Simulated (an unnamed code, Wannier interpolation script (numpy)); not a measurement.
# Strain and the Hall conductivities of SrHg

Aim: follow the Hall conductivities of SrHg as the cell is strained.

Main program and level: unnamed code; PBE, plane waves, spinors with spin–orbit coupling; Wannier interpolation.

Most raw output is cut from this account.

### 1. Starting point

It takes space group Pm-3m (No. 221, cubic). Conventional cell: a = 3.955 Å, b = 3.955 Å, c = 3.955 Å, α = 90.00°, β = 90.00°, γ = 90.00°. Nearest to Sr lie 8 Hg at 3.43 Å. Nearest to Hg lie 8 Sr at 3.43 Å. Farther neighbours are not listed.

Coordinates:

```cif
data_structure
_symmetry_space_group_name_H-M 'P 1'
_symmetry_Int_Tables_number 1
_cell_length_a 3.9550
_cell_length_b 3.9550
_cell_length_c 3.9550
_cell_angle_alpha 90.000
_cell_angle_beta 90.000
_cell_angle_gamma 90.000
_cell_volume 61.86
loop_
_atom_site_label
_atom_site_type_symbol
_atom_site_fract_x
_atom_site_fract_y
_atom_site_fract_z
_atom_site_occupancy
Sr1 Sr 0.50000 0.50000 0.50000 1
Hg2 Hg 0.00000 0.00000 0.00000 1
```

The cell is taken from the Crystallography Open Database. 

### 2. The state with spin–orbit coupling, the unnamed code

Without spin–orbit coupling the spin Hall conductivity of a non-magnetic crystal vanishes, so the run uses two-component states. It also sets the energy scale for the windows of the Wannier step. A path through the zone is solved too, as a test for the model.

Contents of input.yaml:

```yaml
crystal:
  lattice:
    - [3.955, 0.0, 0.0]
    - [0.0, 3.955, 0.0]
    - [0.0, 0.0, 3.955]
  atoms:
    - { symbol: Sr, position: [0.5, 0.5, 0.5] }
    - { symbol: Hg, position: [0.0, 0.0, 0.0] }
kpoints:
  mp_grid: { grid: [5, 5, 5] }
  band_path:
    path:
      - [0.0, 0.0, 0.0]
      - [0.0, 0.5, 0.0]
      - [0.5, 0.5, 0.0]
      - [0.0, 0.0, 0.0]
      - [0.5, 0.5, 0.5]
      - [0.0, 0.5, 0.0]
    npoints: 15
scf:
  occupations: { method: fermi_dirac, width: 0.05 }
  n_extra_bands: 24
  max_iter: 120
hamiltonian:
  xc: pbe
magnetization:
  noncollinear: true
  spin_orbit: true
output:
  write_bands: true
  eigenvalues: true
checkpoint:
  write: ck
```

On the command line:

```sh
$ dft run input.yaml --threads 4 --pin off --max-ram 9216MiB --backend cpu --events-out ev --progress --plain --runs-dir out
```

It took 6.7 s on 4 threads of Intel Xeon Platinum 8375C at 2.90GHz (Ice Lake), shared host; peak memory 0.75 GiB.

Read from the output:

```
Fermi energy : 10.55 eV
```

The run, held to time reversal, converged; its Fermi energy lies at 10.55 eV on this program's zero.

### 3. Overlaps and projections

Hall sums need up to millions of k-points, far too many to solve directly. Wannier functions carry the Hamiltonian from a coarse mesh to any point. States in the frozen window are kept exactly on the mesh, and the wide outer window gives the s and p orbitals states to project on.

Trial orbitals: Sr 5s, Sr 5p, Sr 4d, Hg 6s, Hg 6p and Hg 5d (36 spinor functions). The windows are counted from the Fermi energy of the run before: outer to 25.2 eV above it, frozen to 3.0 eV.

input.yaml, the sections that differ from step 2:

```yaml
kpoints:
  mp_grid: { grid: [5, 5, 5] }
checkpoint:
  read: ck
output:
  wannier:
    kmesh: [4, 4, 4]
    projections:
      - { species: Sr, l: s, shell: 5 }
      - { species: Sr, l: p, shell: 5 }
      - { species: Sr, l: d, shell: 4 }
      - { species: Hg, l: s, shell: 6 }
      - { species: Hg, l: p, shell: 6 }
      - { species: Hg, l: d, shell: 5 }
    seedname: w
    disentanglement: { window: [2.18, 35.8], frozen_window: [2.18, 13.55] }
# crystal, scf, hamiltonian, magnetization: as in step 2
```

The job ended after 14 s (4 threads; peak memory 0.98 GiB; 48 s of CPU time).

The run wrote the overlaps, projections and energies for the next step.

### 4. Sums over the zone

Now the model is summed over the zone. Several meshes show the convergence; the finer ones use the symmetry of the state to skip equivalent points.

A script picks the subspace from the projections, lowers the spread by a short descent, and takes spin and orbital operators from the orthonormalised projections. Pairs of states closer than 0.02 eV are damped in the spin and orbital sums (the key broadening serves the optics alone). Meshes are rounded to multiples of the Wannier mesh, and the results are averaged over the point group, which imposes its zeros and equalities. The tops of the windows are set anew from the energies on the Wannier mesh. 

Contents of berry.in:

```
seed = w
model = projections
fermi_energy = 10.55158
temperature = 100
threads = 4
electrons = 14
meshes = 24 24 24  52 52 52  80 80 80
reduce_mesh = true
outer_window = 2.18 35.67
frozen_window = 2.18 13.55
subspace_iterations = 15
spread_steps = 150
start = atomic
broadening = 0.1
bands_file = bands.tsv
path = 0 0 0  0 0.5 0  0.5 0.5 0  0 0 0  0.5 0.5 0.5  0 0.5 0
check_window = 1.5
```

On the command line:

```sh
$ python berry.py berry.in
```

Wall time 41 s (4 threads); peak memory 0.33 GiB.

The model follows the run's bands within 1.5 eV of the Fermi energy to 18 meV r.m.s. and 61 meV at worst, inside the 50 and 400 meV that were set as limits.

On the meshes from coarse to fine the spin Hall component z:xy at 100 K reads -54, -55 and -54 (hbar/e) S/cm. The last step changes it by under 1 %, so at the Fermi energy the sum has settled for this model.

T = 100 K, mesh [80, 80, 80]. Spin Hall conductivity, z:xy = x:yz = y:zx against shift of the Fermi energy, zero at the neutral filling:

| shift of the Fermi energy (eV) | spin Hall conductivity, z:xy = x:yz = y:zx ((hbar/e) S/cm) |
| --- | --- |
| -1.50 | 2.2 |
| -1.40 | 3.1 |
| -1.30 | 7.7 |
| -1.20 | 23.5 |
| -1.10 | 47.8 |
| -1.00 | 70.9 |
| -0.90 | 87.4 |
| -0.80 | 93.7 |
| -0.65 | 16.3 |
| -0.55 | -83.2 |
| -0.45 | -142 |
| -0.35 | -165 |
| -0.25 | -149 |
| -0.15 | -122 |
| -0.05 | -81.3 |
| 0.00 | -54.5 |
| 0.05 | -20.1 |
| 0.15 | 91.9 |
| 0.25 | 143 |
| 0.35 | 165 |
| 0.45 | 177 |
| 0.55 | 180 |
| 0.65 | 177 |
| 0.80 | 162 |
| 0.90 | 138 |
| 1.00 | 102 |
| 1.10 | 51.5 |
| 1.20 | 30.7 |
| 1.30 | 13 |
| 1.40 | -12.1 |
| 1.50 | -23.2 |

### 5. The state with spin–orbit coupling, the unnamed code

The cell is changed (volume strain +0.060, counted from the unstrained cell), and the chain is run anew.

The cell differs from the one that the last finished run ended in (a 3.955 → 4.033 Å, b 3.955 → 4.033 Å, c 3.955 → 4.033 Å).

input.yaml, the sections that differ from step 3:

```yaml
crystal:
  lattice:
    - [4.03256871, 0.0, 0.0]
    - [0.0, 4.03256871, 0.0]
    - [0.0, 0.0, 4.03256871]
  atoms:
    - { symbol: Sr, position: [0.5, 0.5, 0.5] }
    - { symbol: Hg, position: [0.0, 0.0, 0.0] }
kpoints:
  mp_grid: { grid: [5, 5, 5] }
  band_path:
    path:
      - [0.0, 0.0, 0.0]
      - [0.0, 0.5, 0.0]
      - [0.5, 0.5, 0.0]
      - [0.0, 0.0, 0.0]
      - [0.5, 0.5, 0.5]
      - [0.0, 0.5, 0.0]
    npoints: 15
output:
  write_bands: true
  eigenvalues: true
checkpoint:
  write: ck
# scf, hamiltonian, magnetization: as in step 3
```

On the command line:

```sh
$ dft run input.yaml --threads 4 --pin off --max-ram 9216MiB --backend cpu --events-out ev --progress --plain --runs-dir out
```

The job ended after 7.2 s (4 threads; peak memory 0.77 GiB; 28 s of CPU time).

Numbers from this step:

| Item | Value |
| --- | --- |
| Fermi energy | 9.823 eV |

The run, held to time reversal, converged; its Fermi energy lies at 9.82 eV on this program's zero.

### 6. The Wannier set

The Wannier step is made anew for this run.

Trial orbitals: Sr 5s, Sr 5p, Sr 4d, Hg 6s, Hg 6p and Hg 5d (36 spinor functions). The windows are counted from the Fermi energy of the run before: outer to 24.3 eV above it, frozen to 3.0 eV.

input.yaml, the sections that differ from step 5:

```yaml
kpoints:
  mp_grid: { grid: [5, 5, 5] }
checkpoint:
  read: ck
output:
  wannier:
    kmesh: [4, 4, 4]
    projections:
      - { species: Sr, l: s, shell: 5 }
      - { species: Sr, l: p, shell: 5 }
      - { species: Sr, l: d, shell: 4 }
      - { species: Hg, l: s, shell: 6 }
      - { species: Hg, l: p, shell: 6 }
      - { species: Hg, l: d, shell: 5 }
    seedname: w
    disentanglement: { window: [1.55, 34.11], frozen_window: [1.55, 12.82] }
# crystal, scf, hamiltonian, magnetization: as in step 5
```

Wall time 15 s (4 threads); peak memory 1 GiB; 50 s of CPU time.

The run wrote the overlaps, projections and energies for the next step.

### 7. Interpolation on dense meshes

The script again builds its own model from the overlaps and sums it.

Contents of berry.in:

```
seed = w
model = projections
fermi_energy = 9.82315
temperature = 100
threads = 4
electrons = 14
meshes = 24 24 24  52 52 52  76 76 76
reduce_mesh = true
outer_window = 1.55 34.00
frozen_window = 1.55 12.82
subspace_iterations = 15
spread_steps = 150
start = atomic
l_leaves_out = 2 5  # p shells of the metals
broadening = 0.1
bands_file = bands.tsv
path = 0 0 0  0 0.5 0  0.5 0.5 0  0 0 0  0.5 0.5 0.5  0 0.5 0
check_window = 1.5
```

On the command line:

```sh
$ python berry.py berry.in
```

Elapsed: 32 s, on 4 threads; peak memory 0.35 GiB.

The model follows the run's bands within 1.5 eV of the Fermi energy to 18 meV r.m.s. and 55 meV at worst, inside the 50 and 400 meV that were set as limits.

On the meshes from coarse to fine the spin Hall component z:xy at 100 K reads -56, -56 and -56 (hbar/e) S/cm. The last step changes it by under 1 %, so at the Fermi energy the sum has settled for this model.

### 8. SCF on spinors, the unnamed code

The cell is changed (axial strain +0.080, counted from the unstrained cell), and the chain is run anew.

The cell differs from the one that the last finished run ended in (a 4.033 → 3.806 Å, b 4.033 → 3.806 Å, c 4.033 → 4.271 Å).

input.yaml, the sections that differ from step 6:

```yaml
crystal:
  lattice:
    - [3.80570052, 0.0, 0.0]
    - [0.0, 3.80570052, 0.0]
    - [0.0, 0.0, 4.2714]
  atoms:
    - { symbol: Sr, position: [0.5, 0.5, 0.5] }
    - { symbol: Hg, position: [0.0, 0.0, 0.0] }
kpoints:
  mp_grid: { grid: [6, 6, 5] }
  band_path:
    path:
      - [0.0, 0.0, 0.0]
      - [0.0, 0.5, 0.0]
      - [0.5, 0.5, 0.0]
      - [0.0, 0.0, 0.0]
      - [0.0, 0.0, 0.5]
      - [0.0, 0.5, 0.5]
    npoints: 15
output:
  write_bands: true
  eigenvalues: true
checkpoint:
  write: ck
# scf, hamiltonian, magnetization: as in step 6
```

On the command line:

```sh
$ dft run input.yaml --threads 4 --pin off --max-ram 9216MiB --backend cpu --events-out ev --progress --plain --runs-dir out
```

Run time: 7.7 s. Hardware: 4 threads; peak memory 0.75 GiB.

Numbers from this step:

```
Fermi energy : 10.54 eV
```

The run, held to time reversal, converged; its Fermi energy lies at 10.54 eV on this program's zero.

### 9. The Wannier set

Trial orbitals: Sr 5s, Sr 5p, Sr 4d, Hg 6s, Hg 6p and Hg 5d (36 spinor functions). The windows are counted from the Fermi energy of the run before: outer to 25.2 eV above it, frozen to 3.0 eV.

input.yaml, the sections that differ from step 8:

```yaml
kpoints:
  mp_grid: { grid: [6, 6, 5] }
checkpoint:
  read: ck
output:
  wannier:
    kmesh: [4, 4, 3]
    projections:
      - { species: Sr, l: s, shell: 5 }
      - { species: Sr, l: p, shell: 5 }
      - { species: Sr, l: d, shell: 4 }
      - { species: Hg, l: s, shell: 6 }
      - { species: Hg, l: p, shell: 6 }
      - { species: Hg, l: d, shell: 5 }
    seedname: w
    disentanglement: { window: [2.19, 35.79], frozen_window: [2.19, 13.54] }
# crystal, scf, hamiltonian, magnetization: as in step 8
```

It took 9.1 s on 4 threads; peak memory 0.74 GiB.

The run wrote the overlaps, projections and energies for the next step.

### 10. Sums over the zone

Contents of berry.in:

```
seed = w
model = projections
fermi_energy = 10.54427
temperature = 100
threads = 4
electrons = 14
meshes = 20 20 15  48 48 36  68 68 51
reduce_mesh = true
outer_window = 2.19 35.69
frozen_window = 2.19 13.54
subspace_iterations = 15
spread_steps = 150
start = atomic
broadening = 0.1
bands_file = bands.tsv
path = 0 0 0  0 0.5 0  0.5 0.5 0  0 0 0  0 0 0.5  0 0.5 0.5
check_window = 1.5
```

On the command line:

```sh
$ python berry.py berry.in
```

It took 37 s on 4 threads; peak memory 0.34 GiB; 2 min of CPU time.

Counting electrons on the dense mesh moves the Fermi energy by -39 meV from the typed one; the mesh and smearing of the self-consistent run and the miss of the model all enter. All sums of the script use the moved value.

The model follows the run's bands within 1.5 eV of the Fermi energy to 40 meV r.m.s. and 122 meV at worst, inside the 50 and 400 meV that were set as limits.

On the meshes from coarse to fine the spin Hall component z:xy at 100 K reads -23, -42 and -43 (hbar/e) S/cm. The last step changes it by about 2 %.

### 11. The runs together

| run | spin Hall conductivity ((hbar/e) S/cm) | miss along the path near the Fermi energy, r.m.s. (eV) | core-minutes |
| --- | --- | --- | --- |
| unstrained | -54 | 0.0180 | 4.1 |
| volume strain +0.060 | -56 | 0.0175 | 3.6 |
| axial strain +0.080 | -43 | 0.0397 | 3.6 |

The runs together, line z:xy. Table of spin Hall conductivity, z:xy by shift of the Fermi energy, zero at the neutral filling; values in (hbar/e) S/cm:

| shift of the Fermi energy (eV) | unstrained | volume strain +0.060 | axial strain +0.080 |
| --- | --- | --- | --- |
| -1.50 | 2.2 | 0.7 | -0.8 |
| -1.40 | 3.1 | 1.5 | 1.6 |
| -1.30 | 7.7 | 2.2 | 5.9 |
| -1.20 | 23.5 | 3.4 | 22.5 |
| -1.10 | 47.8 | 14 | 44.1 |
| -1.00 | 70.9 | 36.1 | 65.5 |
| -0.90 | 87.4 | 60.6 | 91.2 |
| -0.80 | 93.7 | 78.8 | 122 |
| -0.65 | 16.3 | 63.2 | 212 |
| -0.55 | -83.2 | -37.8 | 172 |
| -0.45 | -142 | -133 | 113 |
| -0.35 | -165 | -168 | 71.3 |
| -0.25 | -149 | -156 | 19.4 |
| -0.15 | -122 | -132 | -15 |
| -0.05 | -81.3 | -89.7 | -35.8 |
| 0.00 | -54.5 | -56.3 | -42.6 |
| 0.05 | -20.1 | -9.7 | -53.4 |
| 0.15 | 91.9 | 107 | -51.2 |
| 0.25 | 143 | 143 | -34.4 |
| 0.35 | 165 | 160 | 1.1 |
| 0.45 | 177 | 169 | 76.5 |
| 0.55 | 180 | 174 | 128 |
| 0.65 | 177 | 170 | 143 |
| 0.80 | 162 | 155 | 142 |
| 0.90 | 138 | 129 | 134 |
| 1.00 | 102 | 97.1 | 120 |
| 1.10 | 51.5 | 106 | 99.8 |
| 1.20 | 30.7 | 93.3 | 67.2 |
| 1.30 | 13 | 55.4 | 78.6 |
| 1.40 | -12.1 | 23.5 | 67.3 |
| 1.50 | -23.2 | 14.2 | 46.9 |

The three components z:xy, x:yz and y:zx, in (ħ/e) S/cm:

| run | z:xy | x:yz | y:zx |
| --- | --- | --- | --- |
| unstrained | -54 | -54 | -54 |
| volume strain +0.060 | -56 | -56 | -56 |
| axial strain +0.080 | -43 | 68 | 5 |

### 12. What came out

| Property | Result |
| --- | --- |
| spin Hall conductivity z:xy, unstrained | -54 (hbar/e) S/cm |
| spin Hall conductivity z:xy, volume strain +0.060 | -56 (hbar/e) S/cm |
| spin Hall conductivity z:xy, axial strain +0.080 | -43 (hbar/e) S/cm |

What this shows: The component that moves most, x:yz, spans -56 to 68 (ħ/e) S/cm over the 3 runs whose values stand, and z:xy spans -56 to -43. Atoms moved with the cell and were not relaxed. The key l_leaves_out is set in some of the runs alone, so the orbital Hall values in their logs rest on different operators. Axial strain changes the main axis by the stated share at fixed volume. Only the intrinsic part is computed; wherever there are carriers, scattering adds side-jump and skew parts of either sign.

[Logs and program files are shortened in this print: banners, set-up blocks, solver, clock and traceback lines can be left out without a mark of their own.]

[Logs are printed without paths, hosts, clocks, repeated set-up lines and the standing remarks that a program may print on its own settings, such as how far it seeks lower states.]

[Hosts, paths, dates, database ids (printed as entryN), source tags and the programs' standing remarks are cut or masked in the printed files.]

[Where a cell is said to come from a database of computed structures, the database is the Materials Project.]

[Lattice constants of own cells that a recipe calls measured were typed without a cited source.]
